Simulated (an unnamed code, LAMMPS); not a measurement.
**Site preference of a vacancy of Ba in glassy 55SiO2-45BaO (mol %) (107 atoms)**

At which site of glassy 55SiO2-45BaO (mol %) (107 atoms) does a vacancy of Ba cost least, and what about the site decides it?

Program: the unnamed code. Level of theory: Kohn-Sham DFT, PBE, PAW (set soft_2), plane waves. Results are calculated unless marked as measured.

### 1. Set-up

The cell holds 107 atoms: 23 Si, 19 Ba and 65 O. Cell: a = 12.124 Å, b = 12.124 Å, c = 12.124 Å, α = 90.0°, β = 90.0°, γ = 90.0°. 107 atoms (23 Si, 19 Ba, 65 O) placed at random at 3.99 g/cm³, melted at 4000 K for 10 ps at fixed volume with the Morse and Coulomb pair potential with partial charges (Pedone, Malavasi, Menziani, Cormack and Segre, J. Phys. Chem. B 110, 11780 (2006)). Quenched from 4000 K to 300 K at 100 K/ps and fixed volume, held 10 ps at zero pressure, then minimised at fixed cell.

Limits known from the start: The quench rate of 100 K/ps far exceeds what a furnace or splat quench reaches, so expect more defects and frozen-in strain than in a real sample. The network of bonds at the start is that of the classical potential that made the cell, and needn't be the one that DFT or experiment would give. Sampling is at Γ alone, for a cell whose shortest periodic width is 12 Å. No spin–orbit coupling is included, so levels derived from the heavy atoms are approximate.

### 2. Single point at the start

The forces at the start show how far the geometry lies from a minimum of this functional.

Contents of input.yaml:

```yaml
crystal:
  lattice:
    - [12.12446, 0.0, 0.0]
    - [0.0, 12.12446, 0.0]
    - [0.0, 0.0, 12.12446]
  atoms:
    - { symbol: Si, position: [0.6303, 0.96925, 0.57977] }
    - { symbol: Si, position: [0.73601, 0.56485, 0.30095] }
    - { symbol: Si, position: [0.268, 0.6091, 0.86902] }
    - { symbol: Si, position: [0.33079, 0.22458, 0.97548] }
    - { symbol: Si, position: [0.30468, 0.20609, 0.33406] }
    - { symbol: Si, position: [0.13502, 0.38366, 0.42254] }
    - { symbol: Si, position: [0.70764, 0.16244, 0.82845] }
    - { symbol: Si, position: [0.58645, 0.21308, 0.59149] }
    - { symbol: Si, position: [0.09956, 0.91777, 0.19597] }
    - { symbol: Si, position: [0.73392, 0.60068, 0.94037] }
    - { symbol: Si, position: [0.27665, 0.55909, 0.31214] }
    - { symbol: Si, position: [0.55082, 0.09567, 0.02388] }
    - { symbol: Si, position: [0.06507, 0.68982, 0.30626] }
    - { symbol: Si, position: [0.12547, 0.15797, 0.84558] }
    - { symbol: Si, position: [0.55647, 0.55259, 0.11651] }
    - { symbol: Si, position: [0.73756, 0.5634, 0.56618] }
    - { symbol: Si, position: [0.96903, 0.47322, 0.2298] }
    - { symbol: Si, position: [0.90355, 0.02818, 0.92543] }
    - { symbol: Si, position: [0.31834, 0.95758, 0.34382] }
    - { symbol: Si, position: [0.88951, 0.04808, 0.60167] }
    - { symbol: Si, position: [0.31393, 0.46094, 0.08094] }
    - { symbol: Si, position: [0.29773, 0.79821, 0.56069] }
    - { symbol: Si, position: [0.87999, 0.06567, 0.1888] }
    - { symbol: Ba, position: [0.03058, 0.68018, 0.0087] }
    - { symbol: Ba, position: [0.49934, 0.44387, 0.4584] }
    - { symbol: Ba, position: [0.7897, 0.82257, 0.75991] }
    - { symbol: Ba, position: [0.59172, 0.09639, 0.31938] }
    - { symbol: Ba, position: [0.37514, 0.83896, 0.07246] }
    - { symbol: Ba, position: [0.91206, 0.36604, 0.75599] }
    - { symbol: Ba, position: [0.87009, 0.28711, 0.45042] }
    - { symbol: Ba, position: [0.08132, 0.22961, 0.11606] }
    - { symbol: Ba, position: [0.13602, 0.87039, 0.7992] }
    - { symbol: Ba, position: [0.50209, 0.71508, 0.73585] }
    - { symbol: Ba, position: [0.02641, 0.6051, 0.61856] }
    - { symbol: Ba, position: [0.26837, 0.36399, 0.68663] }
    - { symbol: Ba, position: [0.71106, 0.82974, 0.0983] }
    - { symbol: Ba, position: [0.41718, 0.05844, 0.75609] }
    - { symbol: Ba, position: [0.14551, 0.03288, 0.53823] }
    - { symbol: Ba, position: [0.84573, 0.84016, 0.4154] }
    - { symbol: Ba, position: [0.5569, 0.41252, 0.81032] }
    - { symbol: Ba, position: [0.52709, 0.74805, 0.35841] }
    - { symbol: Ba, position: [0.75823, 0.33184, 0.09361] }
    - { symbol: O, position: [0.20072, 0.26945, 0.40096] }
    - { symbol: O, position: [0.26275, 0.18185, 0.21676] }
    - { symbol: O, position: [0.64001, 0.52472, 0.01006] }
    - { symbol: O, position: [0.18144, 0.09622, 0.74645] }
    - { symbol: O, position: [0.30868, 0.875, 0.44706] }
    - { symbol: O, position: [0.75144, 0.2713, 0.88156] }
    - { symbol: O, position: [0.79322, 0.53581, 0.84761] }
    - { symbol: O, position: [0.08616, 0.38618, 0.54055] }
    - { symbol: O, position: [0.10276, 0.28216, 0.82537] }
    - { symbol: O, position: [0.87758, 0.18736, 0.23203] }
    - { symbol: O, position: [0.14016, 0.8795, 0.07947] }
    - { symbol: O, position: [0.19786, 0.66712, 0.30738] }
    - { symbol: O, position: [0.40017, 0.58069, 0.31929] }
    - { symbol: O, position: [0.79446, 0.98511, 0.23912] }
    - { symbol: O, position: [0.9557, 0.95402, 0.66644] }
    - { symbol: O, position: [0.14601, 0.61246, 0.81866] }
    - { symbol: O, position: [0.04161, 0.80934, 0.25443] }
    - { symbol: O, position: [0.70209, 0.55462, 0.42977] }
    - { symbol: O, position: [0.35577, 0.54273, 0.79941] }
    - { symbol: O, position: [0.60074, 0.12208, 0.89913] }
    - { symbol: O, position: [0.74908, 0.68976, 0.27761] }
    - { symbol: O, position: [0.37606, 0.69694, 0.54812] }
    - { symbol: O, position: [0.01639, 0.09379, 0.8933] }
    - { symbol: O, position: [0.5311, 0.67822, 0.12433] }
    - { symbol: O, position: [0.00159, 0.668, 0.41277] }
    - { symbol: O, position: [0.66449, 0.70015, 0.89112] }
    - { symbol: O, position: [0.97026, 0.41362, 0.11793] }
    - { symbol: O, position: [0.62377, 0.89966, 0.47326] }
    - { symbol: O, position: [0.93481, 0.04862, 0.47649] }
    - { symbol: O, position: [0.31834, 0.08289, 0.39341] }
    - { symbol: O, position: [0.59565, 0.9156, 0.69094] }
    - { symbol: O, position: [0.92124, 0.89953, 0.923] }
    - { symbol: O, position: [0.00926, 0.01495, 0.19718] }
    - { symbol: O, position: [0.17111, 0.77593, 0.58167] }
    - { symbol: O, position: [0.37912, 0.26449, 0.85943] }
    - { symbol: O, position: [0.41296, 0.27114, 0.34623] }
    [... 23 atom lines left out ...]
    - { symbol: O, position: [0.02312, 0.59397, 0.22064] }
    - { symbol: O, position: [0.4785, 0.27975, 0.619] }
    - { symbol: O, position: [0.20394, 0.94447, 0.27466] }
    - { symbol: O, position: [0.62662, 0.53853, 0.63116] }
    - { symbol: O, position: [0.65568, 0.19598, 0.7084] }
    - { symbol: O, position: [0.42406, 0.14258, 0.0205] }
kpoints:
  mp_grid: { grid: [1, 1, 1] }
hamiltonian:
  xc: pbe
scf:
  occupations: { method: fixed }
output:
  forces: true
```

Command:

```bash
$ dft run input.yaml --threads 4 --pin off --max-ram 8192MiB --backend cpu --events-out ev --progress --plain --runs-dir out
```

Numbers of over 12 decimals in the logs are rounded to 6 here.

What it wrote:

```text
[...]
Pseudopotentials: kind: paw
Pseudopotential: Si, paw, valence charge 4, recommended cutoff 420 eV (normal), Si.paw
Pseudopotential: Ba, paw, valence charge 10, recommended cutoff 420 eV (normal), Ba.paw
Pseudopotential: O, paw, valence charge 6, recommended cutoff 420 eV (normal), O.paw
[... 5 lines on functional and potentials left out ...]
Crystal: 107 atoms, lattice volume = 1782.326 Å³
Basis set: ecut = 420 eV, 34889 PW (Γ), exchange–correlation on 180×180×180 points (8 copies of the dense FFT grid, shifted against one another)
Bands: 443, of which v1, the nominal top of the filled ones, is band 336 counted from 1 (335 counted from 0)
Symmetry: 1 space group operations
Space group: P1 (ITA 1), of the structure as read, at distance tolerance 1.2e-4 Å
k-points: 1
[... 7 lines on functional and potentials left out ...]
Initial density: superposition of atomic densities (neutral atoms: chi_scale 0, normalization atom), corrected by the library's trained network
Initial wavefunctions: pseudopotential atomic-orbital guess
[...]
SCF iter   1: F=—  HF=-164687.500462 eV  |F-HF|=—  |Δ(HF+E_count)|=         —  Δρ=1.82e-3  dr2=7.55e-2  ethr=1.77e-3  ⟨swp⟩=7.0  Hψ=1537  notcnv=0  defer=104
preconditioner: auto → Resta (q_TF=auto, 2.319 Å⁻¹)  ε∞=3.4  [insulator: Δε(μ)=2.754 eV  Ē_g=14.338 eV  n_scr=388 (ndim 8)  ℏωp=22.1 eV  f_vac=0.092  ε∞_Penn≈3.4]
SCF iter   2: F=—  HF=-164687.510801 eV  |F-HF|=—  |Δ(HF+E_count)|=   1.03e-2  Δρ=9.59e-4  dr2=1.81e-2  ethr=1.12e-5  ⟨swp⟩=4.0  Hψ=744  notcnv=0  defer=105
SCF iter   3: F=—  HF=-164687.517102 eV  |F-HF|=—  |Δ(HF+E_count)|=   6.30e-3  Δρ=4.68e-4  dr2=5.41e-3  ethr=2.69e-6  ⟨swp⟩=3.0  Hψ=632  notcnv=0  defer=102
automatic band count: iteration 3 solves 440 bands in place of 443: the levels show a gap, and the empty bands left out lie too high to hold charge; the band table lists the bands solved (type scf.n_extra_bands for more)
SCF iter   4: F=—  HF=-164687.518067 eV  |F-HF|=—  |Δ(HF+E_count)|=   9.66e-4  Δρ=1.32e-4  dr2=4.03e-4  ethr=8.05e-7  ⟨swp⟩=3.0  Hψ=632  notcnv=0  defer=102
SCF iter   5: F=—  HF=-164687.518319 eV  |F-HF|=—  |Δ(HF+E_count)|=   2.52e-4  Δρ=8.53e-5  dr2=1.17e-4  ethr=6.00e-8  ⟨swp⟩=2.0  Hψ=643  notcnv=0  defer=102
SCF iter   6: F=—  HF=-164687.518337 eV  |F-HF|=—  |Δ(HF+E_count)|=   1.79e-5  Δρ=2.45e-5  dr2=1.01e-5  ethr=1.75e-8  ⟨swp⟩=2.0  Hψ=652  notcnv=0  defer=102
SCF iter   7: F=—  HF=-164687.521721 eV  |F-HF|=—  |Δ(HF+E_count)|=   3.38e-3  Δρ=1.05e-5  dr2=1.86e-6  ethr=1.51e-9  ⟨swp⟩=3.0  Hψ=757  notcnv=0  defer=102
SCF iter   8: F=—  HF=-164687.521723 eV  |F-HF|=—  |Δ(HF+E_count)|=   1.65e-6  Δρ=6.71e-6  dr2=6.97e-7  ethr=2.76e-10  ⟨swp⟩=2.0  Hψ=657  notcnv=0  defer=102
SCF iter   9: F=-164687.521723 eV  HF=-164687.521723 eV  |F-HF|=2.85e-8  |Δ(HF+E_count)|=   1.13e-7  Δρ=1.48e-6  dr2=3.94e-8  ethr=1.49e-11  ⟨swp⟩=3.0  Hψ=1741  notcnv=0
SCF 1 converged in 9 iterations: F = -164687.521723 eV  dr2 = 3.94e-8
[...]
SCF converged after 9 iterations
Free energy (F): -164687.521723 eV
Harris-Foulkes:  -164687.521723 eV  (|F-HF|=2.85e-8)
Internal energy: -164687.521723 eV  (E = F + TS)
E sigma→0 (E₀):  -164687.521723 eV
Fermi energy:    5.958894 eV
--- Per-component energies (eV) ---
[...]
Σ components = -164687.521723   (vs F -164687.521723, Δ=0.00e0)
--- Forces (eV/Å), atoms counted from 1 ---
  atom   1  Si     1.36201084     1.50307360     0.47038988
  atom   2  Si     0.07314811     0.09712910    -0.22607253
  atom   3  Si     0.13677295    -0.34165112     0.57131085
  atom   4  Si     0.59859476     0.43511969    -1.44058730
[...]
atom 107  O     -0.63573953    -0.85450812     0.69540130
  max |Σ_I F_I| component: 5.41e-5 eV/Å
```

It took 18 s on 4 threads of Arm Neoverse V2, shared host; peak memory 2.3 GiB.

The r.m.s. force at the start is 1.2 eV/Å.

### 3. Relaxation

The atoms are relaxed in the fixed cell, aiming at the force tolerance of the input.

Contents of input.yaml:

```yaml
crystal:
  lattice:
    - [12.12446, 0.0, 0.0]
    - [0.0, 12.12446, 0.0]
    - [0.0, 0.0, 12.12446]
  atoms:
    [... the 107 atom lines of step 2 ...]
kpoints:
  mp_grid: { grid: [1, 1, 1] }
hamiltonian:
  xc: pbe
scf:
  occupations: { method: fixed }
output:
  forces: true
relax:
  f_tol: 0.05
  max_steps: 120
```

What it wrote:

```text
[...]
Crystal: 107 atoms, lattice volume = 1782.326 Å³
Basis set: ecut = 420 eV, 34889 PW (Γ), exchange–correlation on 180×180×180 points (8 copies of the dense FFT grid, shifted against one another)
Bands: 443, of which v1, the nominal top of the filled ones, is band 336 counted from 1 (335 counted from 0)
Symmetry: 1 space group operations
[...]
k-points: 1
[...]
SCF iter   1: F=—  HF=-164687.500459 eV  |F-HF|=—  |Δ(HF+E_count)|=         —  Δρ=1.82e-3  dr2=7.55e-2  ethr=1.77e-3  ⟨swp⟩=7.0  Hψ=1537  notcnv=0  defer=104
[...]
SCF iter   6: F=-164687.521719 eV  HF=-164687.521715 eV  |F-HF|=4.07e-6  |Δ(HF+E_count)|=   2.77e-5  Δρ=2.46e-5  dr2=1.02e-5  ethr=9.30e-9  ⟨swp⟩=3.0  Hψ=1451  notcnv=0
SCF 1 converged in 6 iterations: F = -164687.521719 eV  dr2 = 1.02e-5
[...]
relax step   1: F+E_penalty+E_count = -164687.52171875 eV  Δ(F+E_penalty+E_count) = +0.000e0 eV  max|allowed force component| = 3.418e0 eV/Å  Δτ_max = 0.0000 Å  (6 SCF iters, dr2 threshold 6.25e-5 eV, accepted)
[... from here on, the SCF cycles and remarks between the steps are left out ...]
relax step   2: F+E_penalty+E_count = -164692.05008101 eV  Δ(F+E_penalty+E_count) = -4.528e0 eV  max|allowed force component| = 1.599e0 eV/Å  Δτ_max = 0.1961 Å  (7 SCF iters, dr2 threshold 1.00e-4 eV, accepted)
relax step   3: F+E_penalty+E_count = -164693.85403658 eV  Δ(F+E_penalty+E_count) = -1.804e0 eV  max|allowed force component| = 1.139e0 eV/Å  Δτ_max = 0.1937 Å  (8 SCF iters, dr2 threshold 1.00e-4 eV, accepted)
relax step   4: F+E_penalty+E_count = -164694.55186324 eV  Δ(F+E_penalty+E_count) = -6.978e-1 eV  max|allowed force component| = 5.147e-1 eV/Å  Δτ_max = 0.2000 Å  (6 SCF iters, dr2 threshold 1.00e-4 eV, accepted)
relax step   5: F+E_penalty+E_count = -164694.72825365 eV  Δ(F+E_penalty+E_count) = -1.764e-1 eV  max|allowed force component| = 1.149e0 eV/Å  Δτ_max = 0.2000 Å  (7 SCF iters, dr2 threshold 5.41e-5 eV, accepted)
relax step   6: F+E_penalty+E_count = -164694.96823255 eV  Δ(F+E_penalty+E_count) = -2.400e-1 eV  max|allowed force component| = 2.041e-1 eV/Å  Δτ_max = 0.2000 Å  (6 SCF iters, dr2 threshold 1.00e-4 eV, accepted)
relax step   7: F+E_penalty+E_count = -164695.08672467 eV  Δ(F+E_penalty+E_count) = -1.185e-1 eV  max|allowed force component| = 1.863e-1 eV/Å  Δτ_max = 0.2000 Å  (9 SCF iters, dr2 threshold 2.60e-6 eV, accepted)
relax step   8: F+E_penalty+E_count = -164695.08335231 eV  Δ(F+E_penalty+E_count) = +3.372e-3 eV  max|allowed force component| = 5.896e-1 eV/Å  Δτ_max = 0.1950 Å  (10 SCF iters, rejected (line search))
relax step   9: F+E_penalty+E_count = -164695.12984050 eV  Δ(F+E_penalty+E_count) = -4.312e-2 eV  max|allowed force component| = 4.701e-2 eV/Å  Δτ_max = 0.0975 Å  (9 SCF iters, accepted)
relax step  10: F+E_penalty+E_count = -164695.13432209 eV  Δ(F+E_penalty+E_count) = -4.482e-3 eV  max|allowed force component| = 7.833e-2 eV/Å  Δτ_max = 0.0590 Å  (9 SCF iters, accepted)
relax step  11: F+E_penalty+E_count = -164695.12489762 eV  Δ(F+E_penalty+E_count) = +9.424e-3 eV  max|allowed force component| = 1.083e-1 eV/Å  Δτ_max = 0.0966 Å  (9 SCF iters, rejected (line search))
relax step  12: F+E_penalty+E_count = -164695.14003463 eV  Δ(F+E_penalty+E_count) = -5.713e-3 eV  max|allowed force component| = 4.844e-2 eV/Å  Δτ_max = 0.0410 Å  (9 SCF iters, accepted)
SCF converged after 9 iterations
Free energy (F): -164695.140035 eV
[...]
Internal energy: -164695.140035 eV  (E = F + TS)
E sigma→0 (E₀):  -164695.140035 eV
Fermi energy:    5.442831 eV
[...]
Σ components = -164695.140035   (vs F -164695.140035, Δ=0.00e0)
--- Forces (eV/Å), atoms counted from 1 ---
  atom   1  Si     0.00917810     0.00508890     0.02458234
  atom   2  Si     0.00543138     0.00927876     0.01859857
  atom   3  Si     0.00022104     0.04474095     0.03221300
  atom   4  Si     0.01138627    -0.01730111    -0.00341311
[...]
atom 107  O     -0.00014893     0.00566740    -0.00007136
  max |Σ_I F_I| component: 9.58e-5 eV/Å
--- Relaxed structure (12 steps of the walk, 10 accepted, 0 SCFs on fresh bases) ---
  F+E_penalty+E_count = -164695.14003463 eV   max|allowed force component| = 4.844e-2 eV/Å
  atoms:
    - { symbol: Si, position: [0.632635, 0.967242, 0.575707] }
    - { symbol: Si, position: [0.743794, 0.569456, 0.305603] }
    - { symbol: Si, position: [0.280005, 0.619079, 0.869491] }
    - { symbol: Si, position: [0.333671, 0.235763, 0.961625] }
[...]
- { symbol: O, position: [0.412662, 0.141616, 0.017837] }
```

It took 3 min on 4 threads; peak memory 2.3 GiB.

The relaxation converged after 12 steps, 7.62 eV below its start, with a largest force component of 0.048 eV/Å.

### 4. Single point at the relaxed geometry

The electronic structure is read at the final geometry, in a run of its own.

Contents of input.yaml:

```yaml
crystal:
  lattice:
    - [12.12446, 0.0, 0.0]
    - [0.0, 12.12446, 0.0]
    - [0.0, 0.0, 12.12446]
  atoms:
    - { symbol: Si, position: [0.63264, 0.96724, 0.57571] }
    - { symbol: Si, position: [0.74379, 0.56946, 0.3056] }
    - { symbol: Si, position: [0.28, 0.61908, 0.86949] }
    - { symbol: Si, position: [0.33367, 0.23576, 0.96162] }
    - { symbol: Si, position: [0.29972, 0.20593, 0.34192] }
    - { symbol: Si, position: [0.13727, 0.38355, 0.43292] }
    [... 95 atom lines left out ...]
    - { symbol: O, position: [0.0305, 0.58559, 0.23364] }
    - { symbol: O, position: [0.48797, 0.28966, 0.62404] }
    - { symbol: O, position: [0.21139, 0.93972, 0.2308] }
    - { symbol: O, position: [0.61697, 0.54346, 0.62799] }
    - { symbol: O, position: [0.66265, 0.20013, 0.71441] }
    - { symbol: O, position: [0.41266, 0.14162, 0.01784] }
kpoints:
  mp_grid: { grid: [1, 1, 1] }
hamiltonian:
  xc: pbe
scf:
  occupations: { method: fixed }
output:
  forces: true
  stress: true
  populations: true
  dos:
    method: { smearing: { sigma: 0.08 } }
    de: 0.1
    projected: { site_lists: { Ba: [Ba], O: [O], Si: [Si] } }
  eigenvalues: true
  write_density: true
  write_potential: true
  volumetric_format: npy
```

What it wrote:

```text
[...]
Crystal: 107 atoms, lattice volume = 1782.326 Å³
Basis set: ecut = 420 eV, 34889 PW (Γ), exchange–correlation on 180×180×180 points (8 copies of the dense FFT grid, shifted against one another)
Bands: 443, of which v1, the nominal top of the filled ones, is band 336 counted from 1 (335 counted from 0)
Symmetry: 1 space group operations
[...]
k-points: 1
[...]
SCF iter   1: F=—  HF=-164695.117101 eV  |F-HF|=—  |Δ(HF+E_count)|=         —  Δρ=1.67e-3  dr2=5.17e-2  ethr=1.77e-3  ⟨swp⟩=5.0  Hψ=1701  notcnv=0  defer=105
[...]
SCF iter   9: F=-164695.140036 eV  HF=-164695.140036 eV  |F-HF|=3.28e-8  |Δ(HF+E_count)|=   8.09e-8  Δρ=1.32e-6  dr2=3.43e-8  ethr=1.49e-11  ⟨swp⟩=20.0  Hψ=4478  notcnv=0
SCF 1 converged in 9 iterations: F = -164695.140036 eV  dr2 = 3.43e-8
[...]
SCF converged after 9 iterations
Free energy (F): -164695.140036 eV
[...]
Internal energy: -164695.140036 eV  (E = F + TS)
E sigma→0 (E₀):  -164695.140036 eV
Fermi energy:    5.442839 eV
[...]
--- Forces (eV/Å), atoms counted from 1 ---
  atom   1  Si     0.00737489     0.00453977     0.02379740
  atom   2  Si     0.00735177     0.00824582     0.01994671
  atom   3  Si     0.00451229     0.04475456     0.03202430
  atom   4  Si     0.01160714    -0.01507005    -0.00164699
  atom   5  Si    -0.00583735    -0.01059407    -0.00556974
  atom   6  Si    -0.00162668    -0.00062156    -0.01483042
  atom   7  Si    -0.01332712     0.02689685     0.00909795
  atom   8  Si     0.01267381     0.01874512     0.01251914
  atom   9  Si     0.01192629    -0.01400940    -0.01558482
  atom  10  Si    -0.00770297    -0.00577566    -0.01320976
  atom  11  Si     0.00159518     0.00250340     0.00022482
  atom  12  Si    -0.00742749     0.02399980    -0.00251786
  atom  13  Si     0.00726157    -0.00796880    -0.00593835
  atom  14  Si     0.04835435    -0.01841519    -0.00423711
[...]
atom 106  O      0.00079709    -0.00861393    -0.00893605
  atom 107  O      0.00105300     0.00479285    -0.00006381
  max |Σ_I F_I| component: 9.83e-5 eV/Å
--- Stress (GPa, compression-positive) ---
       -0.410692       0.979396      -0.005302
        0.979396      -0.384607      -0.355751
       -0.005302      -0.355751       1.016570
  P = ⅓ Tr σ = 0.0738 GPa (0.738 kbar)
--- Band table (eV) ---
[...]
--- Löwdin populations: 107 sites ---
  site symbol       q [e]
     0     Si      2.4414
     1     Si      2.3851
     2     Si      2.4870
[...]
106      O      6.8069
  spilling = 0.014787 (of n_electrons = 672.000000)
```

The job ended after 31 s (4 threads; peak memory 2.5 GiB; 2 min of CPU time).

The run gave:

```
free energy                                      : -164695.1400 eV
free energy per atom                             : -1539.2069 eV/atom
SCF cycles                                       : 9
pressure                                         : 0.07376 GPa
r.m.s. force component                           : 0.01235 eV/Å
longest force                                    : 0.06281 eV/Å
Fermi energy                                     : 5.443 eV
gap (highest filled to lowest empty level) : 3.52 eV
spilling of the projection                       : 0.01479
```

(Part 1 of 3 ends here.)

[Logs are printed without paths, hosts, clocks, repeated set-up lines and the standing remarks that a program may print on its own settings, such as how far it seeks lower states.]

[Hosts, paths, dates, database ids (printed as entryN), source tags and the programs' standing remarks are cut or masked in the printed files.]
